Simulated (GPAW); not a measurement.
**Dielectric function and optical constants of MgO (Periclase)**

Aim: the dielectric function of MgO (Periclase), and the optical constants that follow from it. The cell comes from an older database entry, whose edges can differ from later determinations, mostly by under a per cent.

Calculated with GPAW 26.7.0; DFT, PBE, plane-wave PAW (GPAW data sets), scalar-relativistic, RPA, optical limit.

The database entry behind the starting cell differs from later determinations by our own check (about 0.1 % long), so it need not match the best structure at ambient conditions.

## Step 1: The starting structure

Symmetry: Fm-3m, No. 225, cubic system. Conventional cell: a = 4.217 Å, b = 4.217 Å, c = 4.217 Å, α = 90.00°, β = 90.00°, γ = 90.00°. Mg has 6 O at 2.11 Å nearest. Nearest to O lie 6 Mg at 2.11 Å. Farther neighbours and most contacts between anions are not listed.

Coordinates:

```cif
data_structure
_symmetry_space_group_name_H-M 'Fm-3m'
_symmetry_Int_Tables_number 225
_cell_length_a 4.2170
_cell_length_b 4.2170
_cell_length_c 4.2170
_cell_angle_alpha 90.000
_cell_angle_beta 90.000
_cell_angle_gamma 90.000
_cell_volume 74.99
loop_
_atom_site_label
_atom_site_type_symbol
_atom_site_symmetry_multiplicity
_atom_site_Wyckoff_symbol
_atom_site_fract_x
_atom_site_fract_y
_atom_site_fract_z
_atom_site_occupancy
Mg1 Mg 4 a 0.00000 0.00000 0.00000 1
O1 O 4 b 0.50000 0.00000 0.00000 1
```

## Step 2: Dielectric function, RPA

Local fields let the induced charge screen the field inside the cell, which as a rule lowers ε, most along directions where the density is uneven.

df.py reads:

```python
from gpaw.response.df import DielectricFunction

df = DielectricFunction('full.gpw', frequencies={'type': 'nonlinear', 'domega0': 0.03, 'omega2': 8},
                        ecut=50,
                        eta=0.15,
                        nbands=20,
                        txt='df.txt')
for direction in ['x']:
    df.get_dielectric_function(xc='RPA', direction=direction, filename=f'df_{direction}.csv')
```

On the command line:

```sh
OMP_NUM_THREADS=1 python df.py
```

Numbers of over 12 decimals in the logs are rounded to 6 here.

The program printed:

```text
Using integrator: PointIntegrator
NonLinearFrequencyDescriptor(from 0.000 to 111.860 eV, 550 points)
Nonperiodic BCs:  [False False False]
Using integrator: PointIntegrator
NonLinearFrequencyDescriptor(from 0.000 to 111.860 eV, 550 points)
Nonperiodic BCs:  [False False False]

Calculating chi0 body with:
    Ground state adapter containing:
    Number of spins: 1
    Number of kpoints: 2744
    Number of irreducible kpoints: 104
    Number of completely occupied states: 8
    Number of partially occupied states: 8

    Linear response parametrization:
    q_c: [0.0, 0.0, 0.0]
    Number of frequency points: 550
    Planewave cutoff: 50.0
    Number of bands: 20
    Number of planewaves: 15
    Broadening (eta): 0.15

Integrating chi0 body.

Symmetries of q_c:
    Direct symmetries (Uq -> q): 48
    Indirect symmetries (TUq -> q): 0
In total 48 allowed symmetries.

104 groups of equivalent kpoints. 96.209913% reduction.

Integral kind: spectral function

Calculating chi0 optical extensions with:
    Ground state adapter containing:
    Number of spins: 1
    Number of kpoints: 2744
    Number of irreducible kpoints: 104
    Number of completely occupied states: 8
    Number of partially occupied states: 8

    Linear response parametrization:
    Number of frequency points: 550
    Planewave cutoff: 50.0
    Number of bands: 20
    Number of planewaves: 15
    Broadening (eta): 0.15
Integrating chi0 head and wings.

Symmetries of q_c:
    Direct symmetries (Uq -> q): 48
    Indirect symmetries (TUq -> q): 0
In total 48 allowed symmetries.

104 groups of equivalent kpoints. 96.209913% reduction.

Integral kind: spectral function wings
```

The job ended after 3.7 s (1 thread of Intel Xeon Platinum 8559C (Emerald Rapids), shared host; peak memory 0.2 GiB).

Numbers from this step:

```
electronic dielectric constant ε∞, mean over x, y and z (by symmetry where fewer were run) : 3.038
main peak of Im epsilon, first axis                                                        : 11.04 eV
```

The Im ε, E ∥ x has structure finer than the step of the table below, so its rows give means over 0.25 eV, whole bins alone (the curve runs from 0 to 14.0 eV). Peaks (eV: height): 5.969: 1.33, 6.875: 1.59, 8.895: 3.54, 10.165: 3.16, 11.029: 4.61.

Values under the direct gap are tails of Lorentzian lines. Im ε, E ∥ x against photon energy; means over each step:

| photon energy (eV) | Im ε, E ∥ x |
| --- | --- |
| 0.25 | 0.00153 |
| 0.50 | 0.00307 |
| 0.75 | 0.00466 |
| 1.00 | 0.00631 |
| 1.25 | 0.00803 |
| 1.50 | 0.00988 |
| 1.75 | 0.0119 |
| 2.00 | 0.0141 |
| 2.25 | 0.0165 |
| 2.50 | 0.0193 |
| 2.75 | 0.0225 |
| 3.00 | 0.0264 |
| 3.25 | 0.0311 |
| 3.50 | 0.0371 |
| 3.75 | 0.0453 |
| 4.00 | 0.0573 |
| 4.25 | 0.0782 |
| 4.50 | 0.130 |
| 4.75 | 0.257 |
| 5.00 | 0.523 |
| 5.25 | 0.693 |
| 5.50 | 0.730 |
| 5.75 | 0.921 |
| 6.00 | 1.17 |
| 6.25 | 0.767 |
| 6.50 | 1.13 |
| 6.75 | 1.46 |
| 7.00 | 1.36 |
| 7.25 | 1.19 |
| 7.50 | 1.56 |
| 7.75 | 1.82 |
| 8.00 | 1.85 |
| 8.25 | 2.38 |
| 8.50 | 2.88 |
| 8.75 | 3.10 |
| 9.00 | 3.31 |
| 9.25 | 2.94 |
| 9.50 | 2.92 |
| 9.75 | 2.63 |
| 10.00 | 2.80 |
| 10.25 | 2.97 |
| 10.50 | 2.58 |
| 10.75 | 3.48 |
| 11.00 | 4.49 |
| 11.25 | 4.06 |
| 11.50 | 3.38 |
| 11.75 | 2.80 |
| 12.00 | 2.71 |
| 12.25 | 2.61 |
| 12.50 | 2.36 |
| 12.75 | 2.15 |
| 13.00 | 2.17 |
| 13.25 | 1.94 |
| 13.50 | 1.68 |
| 13.75 | 1.72 |

Re ε, E ∥ x against photon energy:

photon energy (eV), Re ε, E ∥ x and a bar from the least value:
```
      0.0       3.04 ####################
      0.5       3.04 ####################
      1.0       3.06 ####################
      1.5       3.09 #####################
      2.0       3.12 #####################
      2.5       3.18 #####################
      3.0       3.25 ######################
      3.5       3.36 #######################
      4.0       3.51 ########################
      4.5       3.76 ##########################
      5.0       4.10 #############################
      5.5       4.00 #############################
      6.0       3.66 ##########################
      6.5       4.17 ##############################
      7.0       3.54 #########################
      7.5       4.13 ##############################
      8.0       4.07 #############################
      8.5       3.81 ###########################
      9.0       2.86 ###################
      9.5       2.54 ################
     10.0       3.00 ####################
     10.5       2.74 ##################
     11.0       2.30 ##############
     11.5       0.74 
     12.0       0.97 ##
     12.5       0.70 
     13.0       0.89 ##
     13.5       0.98 ##
```

The loss function −Im 1/ε at q → 0, E ∥ x has structure finer than the step of the table below, so its rows give means over 0.5 eV, whole bins alone (the curve runs from 0 to 14.0 eV). Peaks (eV: height): 10.31: 0.207, 13.34: 0.482.

Values under the direct gap are tails of Lorentzian lines. Loss function −Im 1/ε at q → 0, E ∥ x against energy loss; means over each step:

```csv
energy loss (eV),"loss function −Im 1/ε at q → 0, E ∥ x"
0.5,3.3e-4
1.0,6.7e-4
1.5,0.00104
2.0,0.00144
2.5,0.00191
3.0,0.00249
3.5,0.00330
4.0,0.00470
4.5,0.00982
5.0,0.0315
5.5,0.0462
6.0,0.0659
6.5,0.0611
7.0,0.0826
7.5,0.0778
8.0,0.0901
8.5,0.117
9.0,0.161
9.5,0.187
10.0,0.180
10.5,0.178
11.0,0.179
11.5,0.286
12.0,0.335
12.5,0.387
13.0,0.408
13.5,0.441
```

The Im ε, E ∥ x has structure finer than the step of the table below, so its rows give means over 0.5 eV, whole bins alone (the curve runs from 0 to 14.0 eV). Peaks (eV: height): without local fields 8.89: 3.57, 11.03: 5.58; with local fields 5.97: 1.33, 6.87: 1.59, 8.89: 3.54, 10.17: 3.16, 11.03: 4.61.

Values under the direct gap are tails of Lorentzian lines. The Im ε, E ∥ x by photon energy; means over each step:

| photon energy (eV) | without local fields | with local fields |
| --- | --- | --- |
| 0.5 | 0.00319 | 0.00308 |
| 1.0 | 0.00654 | 0.00631 |
| 1.5 | 0.0102 | 0.00990 |
| 2.0 | 0.0145 | 0.0141 |
| 2.5 | 0.0199 | 0.0194 |
| 3.0 | 0.0270 | 0.0265 |
| 3.5 | 0.0378 | 0.0374 |
| 4.0 | 0.0583 | 0.0583 |
| 4.5 | 0.139 | 0.142 |
| 5.0 | 0.495 | 0.513 |
| 5.5 | 0.720 | 0.750 |
| 6.0 | 0.976 | 1.02 |
| 6.5 | 1.06 | 1.11 |
| 7.0 | 1.27 | 1.33 |
| 7.5 | 1.49 | 1.54 |
| 8.0 | 1.89 | 1.94 |
| 8.5 | 2.80 | 2.81 |
| 9.0 | 3.24 | 3.20 |
| 9.5 | 2.98 | 2.89 |
| 10.0 | 3.00 | 2.81 |
| 10.5 | 3.22 | 2.78 |
| 11.0 | 5.19 | 4.29 |
| 11.5 | 4.01 | 3.37 |
| 12.0 | 3.33 | 2.70 |
| 12.5 | 2.92 | 2.36 |
| 13.0 | 2.64 | 2.13 |
| 13.5 | 2.15 | 1.72 |

Table of refractive index n and extinction k by photon energy:

```
photon energy (eV)     n        k
               0.0  1.74        0
               0.5  1.74   8.8e-4
               1.0  1.75  0.00180
               1.5  1.76  0.00281
               2.0  1.77  0.00398
               2.5  1.78  0.00541
               3.0  1.80  0.00730
               3.5  1.83   0.0101
               4.0  1.87   0.0152
               4.5  1.94   0.0321
               5.0  2.03    0.129
               5.5  2.01    0.178
               6.0  1.94    0.329
               6.5  2.06    0.280
               7.0  1.92    0.365
               7.5  2.07    0.372
               8.0  2.06    0.436
               8.5  2.08    0.713
               9.0  1.91    0.887
               9.5  1.79    0.809
              10.0  1.88    0.739
              10.5  1.79    0.691
              11.0  1.93     1.19
              11.5  1.45     1.17
              12.0  1.39    0.982
              12.5  1.26    0.941
              13.0  1.28    0.859
              13.5  1.21    0.689
```

At chosen wavelengths:

```csv
wavelength (nm),n,k,R (%),1/α
1550,1.75,0.001,7.4,87 µm
1064,1.75,0.002,7.5,40 µm
800,1.76,0.003,7.5,22 µm
633,1.77,0.004,7.7,13 µm
532,1.78,0.005,7.8,8.7 µm
450,1.79,0.006,8.1,5.7 µm
308,1.88,0.016,9.3,1.6 µm
```

Below the direct gap, k and the depth come from the tails of the Lorentzian lines, not from transitions.

## Step 3: Summary of results

| Quantity | Value |
| --- | --- |
| electronic dielectric constant ε∞, mean over x, y and z (by symmetry where fewer were run) (RPA) | 3.04 |
| main peak of Im epsilon, first axis | 11.0 eV |

**Reading.** At this level (PBE, RPA) MgO has ε∞ = 3.04 and n = 1.75 at 1550 nm, and Im ε peaks at 11.0 eV. Local fields change the static value along x from 3.17 to 3.04 (-4 %). Distinct maxima of Im ε, read by a parabola through the highest points, lie at 8.91 eV (3.5), 9.37 eV (3.1), 10.16 eV (3.2) and 11.04 eV (4.6). Excitons and phonon-assisted transitions are missing; PBE gaps are as a rule too small, which pulls the onset down and ε∞ up. The sum runs over mesh points, so small or evenly spaced maxima can still be ripples of the mesh. In this version of GPAW the matrix elements of the optical limit are incomplete, which can lower ε − 1 by up to a tenth where first-row anions or d states rule, and shift it by more in d metals.

[Machine, clock and banner lines and Python warnings are left out of the logs.]

[Logs are printed without paths, hosts, clocks, repeated set-up lines and the standing remarks that a program may print on its own settings, such as how far it seeks lower states.]

[Hosts, paths, dates, database ids (printed as entryN), source tags and the programs' standing remarks are cut or masked in the printed files.]
